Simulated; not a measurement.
# Polarisability and absorbance of two-dimensional TaTeP (model structure), part 2 of 2

A sheet has no bulk dielectric constant, so the results for TaTeP (model structure) are given per area. The cell was made here by substitution or stacking, whether or not such a phase is known.

DFT, PBE, plane-wave PAW, default files, scalar-relativistic, independent-particle optical response without local fields.

So far: The structure; Relaxation.

### Step 3. Ground state and bands

First the ground state: is it a metal or has it a gap?

This step: DFT, PBE, plane-wave PAW, default files, scalar-relativistic, ground state.

The cell differs from the one that the last finished run ended in (c 36.220 → 21.600 Å).

Input file input.yaml:

```yaml
crystal:
  lattice:
    - [3.5849624957, 0.0, 0.0]
    - [0.0, 3.5849624957, 0.0]
    - [0.0, 0.0, 21.6]
  atoms:
    - { symbol: Ta, position: [0.0, 0.0, 0.4171519998] }
    - { symbol: Ta, position: [0.5, 0.5, 0.5828480002] }
    - { symbol: Te, position: [0.5, 0.5, 0.3472436304] }
    - { symbol: Te, position: [0.0, 0.0, 0.6527563696] }
    - { symbol: P, position: [0.5, 0.0, 0.5] }
    - { symbol: P, position: [0.0, 0.5, 0.5] }
kpoints:
  mp_grid: { grid: [8, 8, 1] }
  band_path:
    path: [[0.5, 0.5, 0.0], [0.0, 0.0, 0.0], [0.0, 0.5, 0.0], [0.5, 0.5, 0.0]]
    npoints: 20
scf:
  occupations: { method: fermi_dirac, width: 0.05 }
  n_extra_bands: 10
hamiltonian:
  xc: pbe
  pseudopotentials: { kind: paw }
output:
  forces: true
  stress: true
  populations: true
  write_bands: true
```

The run is started by

```console
> dft run input.yaml --threads 4 --pin off --max-ram 8192MiB --backend cpu --events-out ev --progress --plain --runs-dir out
```

Numbers of over 12 decimals in the logs are rounded to 6 here.

The log of the run:

```text
[...]
Crystal: 6 atoms, lattice volume = 277.602 Å³
Basis set: ecut = 420 eV, 5373 PW (Γ), exchange–correlation on 48×48×300 points (8 copies of the dense FFT grid, shifted against one another)
Bands: 44, of which v1, the nominal top of the filled ones, is band 34 counted from 1 (33 counted from 0)
Symmetry: 16 space group operations
[...]
k-points: 15 of 64
[...]
SCF iter   1: F=—  HF=-35337.973406 eV  |F-HF|=—  |Δ(HF+E_count)|=         —  Δρ=4.69e-3  dr2=2.40e-1  ethr=1.77e-3  ⟨swp⟩=9.5  Hψ=3404  notcnv=0  defer=1
[...]
SCF iter   7: F=-35337.952887 eV  HF=-35337.952887 eV  |F-HF|=3.73e-8  |Δ(HF+E_count)|=   1.08e-6  Δρ=3.18e-6  dr2=3.94e-8  ethr=1.47e-10  ⟨swp⟩=12.8  Hψ=3610  notcnv=0
SCF 1 converged in 7 iterations: F = -35337.952887 eV  dr2 = 3.94e-8
[...]
NSCF: frozen V_eff on 61 k-points
SCF converged after 7 iterations
Free energy (F): -35337.952887 eV
[...]
Internal energy: -35337.928046 eV  (E = F + TS)
E sigma→0 (E₀):  -35337.940467 eV
Entropy (-TS):   -0.024840 eV (-4.140 meV/atom)
Fermi energy:    3.928883 eV
[...]
--- Forces (eV/Å), atoms counted from 1 ---
  atom   1  Ta    -0.00000000     0.00000000    -0.04063766
  atom   2  Ta     0.00000000     0.00000000     0.04063766
  atom   3  Te    -0.00000000     0.00000000    -0.03636720
  atom   4  Te     0.00000000     0.00000000     0.03636720
  atom   5  P     -0.00000000     0.00000000    -0.00000000
  atom   6  P      0.00000000     0.00000000     0.00000000
  max |Σ_I F_I| component: 0.00e0 eV/Å
--- Stress (GPa, compression-positive) ---
       -0.121429      -0.000000       0.000000
       -0.000000      -0.121429       0.000000
        0.000000       0.000000       0.222391
  P = ⅓ Tr σ = -0.0068 GPa (-0.068 kbar)
--- Band table (eV; the first three rows and the last of 15) ---
  k-point 0: bands = [... 30 lower, 2.4871, 2.4871, 2.8175, 3.6016, 4.0681, 4.4159, 4.6193, 4.6193, ... 6 higher]
  k-point 1: bands = [... 30 lower, 1.9631, 2.3629, 3.3155, 3.4438, 3.9219, 4.1660, 4.6261, 4.6889, ... 6 higher]
  k-point 2: bands = [... 30 lower, 1.6580, 2.1183, 2.5617, 3.3589, 4.1501, 4.3802, 4.7983, 4.8389, ... 6 higher]
  k-point 14: bands = [... 30 lower, 0.6508, 0.6508, 4.1123, 4.1123, 5.5288, 5.5288, 6.1105, 6.1105, ... 6 higher]
--- Löwdin populations: 6 sites ---
  site symbol       q [e]
     0     Ta     12.8471
     1     Ta     12.8471
     2     Te     16.0268
     3     Te     16.0268
     4      P      4.8555
     5      P      4.8555
  spilling = 0.007958 (of n_electrons = 68.000000)
```

Elapsed: 9.1 s, on 4 threads of Arm Neoverse V1, shared host; peak memory 0.83 GiB; 33 s of CPU time.

Read-outs, printed or worked out from the files:

- free energy: -35337.9529 eV
- Fermi energy: 3.929 eV
- electrons: 68
- symmetry operations: 16
- gap on the path: 0 eV

There are states at the Fermi level within the smearing, so the occupations stay smeared and the carriers get a Drude term. The cell is left with forces up to 0.04 eV/Å after its relaxation.

Electronic bands along the path, in eV, zero at the Fermi level; # counts the bands kept:

| point | #13 | #14 | #15 | #16 | #17 | #18 | #19 | #20 |
| --- | --- | --- | --- | --- | --- | --- | --- | --- |
| M | -3.28 | -3.28 | 0.18 | 0.18 | 1.60 | 1.60 | 2.18 | 2.18 |
| halfway | -3.50 | -2.51 | -1.23 | -0.49 | -0.09 | 0.91 | 0.91 | 1.75 |
| Γ | -1.44 | -1.44 | -1.11 | -0.33 | 0.14 | 0.49 | 0.69 | 0.69 |
| halfway | -2.27 | -1.81 | -1.37 | -0.57 | 0.22 | 0.45 | 0.87 | 0.91 |
| X | -2.69 | -2.69 | -1.82 | -1.82 | 0.98 | 0.98 | 1.51 | 1.51 |
| halfway | -2.81 | -2.81 | -0.72 | -0.72 | 1.32 | 1.32 | 1.60 | 1.60 |
| M | -3.28 | -3.28 | 0.18 | 0.18 | 1.60 | 1.60 | 2.18 | 2.18 |

### Step 4. Spectrum

With the density converged, the vertical transitions are summed over the zone.

This step: DFT, PBE, plane-wave PAW, default files, scalar-relativistic, independent-particle optical response without local fields.

input.yaml, the sections that differ from step 3:

```yaml
kpoints:
  mp_grid: { grid: [10, 10, 1] }
scf:
  occupations: { method: fermi_dirac, width: 0.1 }
output:
  optics:
    e_range: [0, 12]
    de: 0.05
    sigma: 0.1
    drude_damping: 0.03
    nscf_kmesh: { grid: [14, 14, 1] }
    bands: { spectra_wanted_up_to: 12 }
# crystal, hamiltonian: as in step 3
```

The log of the run:

```text
[...]
Crystal: 6 atoms, lattice volume = 277.602 Å³
Basis set: ecut = 420 eV, 5373 PW (Γ)
Bands: 41, of which v1, the nominal top of the filled ones, is band 34 counted from 1 (33 counted from 0)
Symmetry: 16 space group operations
[...]
k-points: 21 of 100
[...]
SCF iter   1: F=—  HF=-35338.002167 eV  |F-HF|=—  |Δ(HF+E_count)|=         —  Δρ=4.68e-3  dr2=2.34e-1  ethr=1.77e-3  ⟨swp⟩=8.8  Hψ=4174  notcnv=0
[...]
SCF iter  11: F=-35337.984293 eV  HF=-35337.984293 eV  |F-HF|=4.37e-11  |Δ(HF+E_count)|=  7.28e-12  Δρ=1.49e-8  dr2=6.72e-13  ethr=1.00e-12  ⟨swp⟩=6.6  Hψ=2660  notcnv=0
SCF 1 converged in 11 iterations: F = -35337.984293 eV  dr2 = 6.72e-13
[...]
WARN: output.optics: on 2 of the rows wanted, those up to 12.000 eV, the energy-loss function is not bounded in the bands left out, and is left empty along some axis. In full: what the bands over the 103 summed would add to eps1, eps2 and the energy-loss function is held between a lower and an upper bound (7 Lanczos steps). eps1, eps2 and their loss function (loss_summed_bands) are given on every row as the summed ba [...]
SCF converged after 11 iterations
Free energy (F): -35337.984293 eV
[...]
Internal energy: -35337.893788 eV  (E = F + TS)
E sigma→0 (E₀):  -35337.939041 eV
Entropy (-TS):   -0.090505 eV (-15.084 meV/atom)
Fermi energy:    3.913142 eV
[...]
--- Band table (eV; the first three rows and the last of 21) ---
  k-point 0: bands = [... 30 lower, 2.4785, 2.4785, 2.8144, 3.5936, 4.0605, 4.4047, 4.6128, 4.6128, ... 3 higher]
  k-point 1: bands = [... 30 lower, 2.0650, 2.3955, 3.1645, 3.6293, 4.0009, 4.0263, 4.5943, 4.7171, ... 3 higher]
  k-point 2: bands = [... 30 lower, 1.7429, 2.2061, 2.8810, 3.5898, 3.8155, 4.4730, 4.6037, 4.7122, ... 3 higher]
  k-point 20: bands = [... 30 lower, 0.6434, 0.6434, 4.1047, 4.1047, 5.5169, 5.5169, 6.0998, 6.0998, ... 3 higher]
```

Elapsed: 92 s, on 4 threads; peak memory 1.9 GiB; 6 min of CPU time.

This step gave:

```
strongest absorbance peak                           : 4.984 eV
peak absorbance                                     : 29.42 %
bands summed                                        : 103
spectra valid up to                                 : 18.99 eV
program's estimate of the k-sum error in Im epsilon : 0.74 %
electrons in the f-sum                              : 47.08
```

The absorbance of the free sheet, E ∥ x or y has structure finer than the step of the table below, so its rows give means over 0.5 eV, whole bins alone (the curve runs from 0.3 to 12 eV). Peaks (eV: height): 0.85: 23.5, 1.75: 13.9, 5.00: 29.4.

The absorbance of the free sheet, E ∥ x or y by photon energy; means over each step:

| photon energy (eV) | absorbance of the free sheet, E ∥ x or y (%) |
| --- | --- |
| 1.0 | 15.9 |
| 1.5 | 11.1 |
| 2.0 | 10.4 |
| 2.5 | 11.1 |
| 3.0 | 16.5 |
| 3.5 | 18.5 |
| 4.0 | 21.2 |
| 4.5 | 26.1 |
| 5.0 | 28.3 |
| 5.5 | 26.5 |
| 6.0 | 24.8 |
| 6.5 | 23.4 |
| 7.0 | 21.3 |
| 7.5 | 18.9 |
| 8.0 | 14.5 |
| 8.5 | 14.2 |
| 9.0 | 11.7 |
| 9.5 | 10.0 |
| 10.0 | 9.90 |
| 10.5 | 9.69 |
| 11.0 | 7.89 |
| 11.5 | 6.77 |

The Im polarisability per area, E ∥ x or y has structure finer than the step of the table below, so its rows give means over 0.25 eV, whole bins alone (the curve runs from 0.3 to 12 eV). Peaks (eV: height): 0.800: 61.2.

Table of Im polarisability per area, E ∥ x or y by photon energy; means over each step:

| photon energy (eV) | Im polarisability per area, E ∥ x or y (Å) |
| --- | --- |
| 0.50 | 20.1 |
| 0.75 | 44.1 |
| 1.00 | 30.4 |
| 1.25 | 13.9 |
| 1.50 | 12.8 |
| 1.75 | 13.9 |
| 2.00 | 8.66 |
| 2.25 | 7.08 |
| 2.50 | 8.26 |
| 2.75 | 8.26 |
| 3.00 | 10.7 |
| 3.25 | 11.2 |
| 3.50 | 10.1 |
| 3.75 | 10.5 |
| 4.00 | 10.6 |
| 4.25 | 11.5 |
| 4.50 | 13.4 |
| 4.75 | 12.8 |
| 5.00 | 13.3 |
| 5.25 | 11.9 |
| 5.50 | 10.5 |
| 5.75 | 10.4 |
| 6.00 | 9.15 |
| 6.25 | 7.40 |
| 6.50 | 7.84 |
| 6.75 | 6.86 |
| 7.00 | 6.35 |
| 7.25 | 5.81 |
| 7.50 | 5.20 |
| 7.75 | 3.89 |
| 8.00 | 3.40 |
| 8.25 | 3.17 |
| 8.50 | 3.23 |
| 8.75 | 2.77 |
| 9.00 | 2.36 |
| 9.25 | 2.04 |
| 9.50 | 1.87 |
| 9.75 | 1.77 |
| 10.00 | 1.79 |
| 10.25 | 1.60 |
| 10.50 | 1.62 |
| 10.75 | 1.58 |
| 11.00 | 1.21 |
| 11.25 | 1.05 |
| 11.50 | 0.988 |
| 11.75 | 1.00 |

Table of Re polarisability per area, E ∥ x or y by photon energy:

| photon energy (eV) | Re polarisability per area, E ∥ x or y (Å) |
| --- | --- |
| 0.5 | -37.8 |
| 1.0 | -24.1 |
| 1.5 | -1.21 |
| 2.0 | -2.52 |
| 2.5 | 3.35 |
| 3.0 | 5.32 |
| 3.5 | 3.19 |
| 4.0 | 3.70 |
| 4.5 | 2.20 |
| 5.0 | -1.37 |
| 5.5 | -3.36 |
| 6.0 | -5.91 |
| 6.5 | -4.37 |
| 7.0 | -4.56 |
| 7.5 | -5.31 |
| 8.0 | -4.64 |
| 8.5 | -4.17 |
| 9.0 | -4.00 |
| 9.5 | -3.41 |
| 10.0 | -3.09 |
| 10.5 | -2.71 |
| 11.0 | -2.85 |
| 11.5 | -2.44 |
| 12.0 | -2.31 |

### Step 5. Outcome

| Quantity | Value |
| --- | --- |
| gap on the path | 0 eV |
| strongest absorbance peak | 4.98 eV |
| peak absorbance | 29.4 % |

**Reading.** At this level (PBE, independent particles) the TaTeP sheet is metallic or nearly so and absorbs 8.9 % of green light at normal incidence. In the base run the highest peak of the absorbance, the carriers’ rise at the lowest energies apart, is 29.4 % of normally incident light, at 4.98 eV (E ∥ x, up to 12 eV). The carriers' damping of 0.03 eV is typed, not computed; it shapes the response at the lowest energies. Spin-orbit coupling is left out although heavy atoms are present. In the base run the cell is 21.6 Å high, and the in-plane polarisability is (ε − 1) times that height over 4π; a run in another cell uses its own height. The Fermi-Dirac width of 0.1 eV acts as an electron temperature of 1200 K in the carriers' term. Besides steps told in other documents, this task had 1 run with a known fault of program or setting; those not told in a step above aren't shown.

[Logs are printed without paths, hosts, clocks, repeated set-up lines and the standing remarks that a program may print on its own settings, such as how far it seeks lower states.]

[Hosts, paths, dates, database ids (printed as entryN), source tags and the programs' standing remarks are cut or masked in the printed files.]
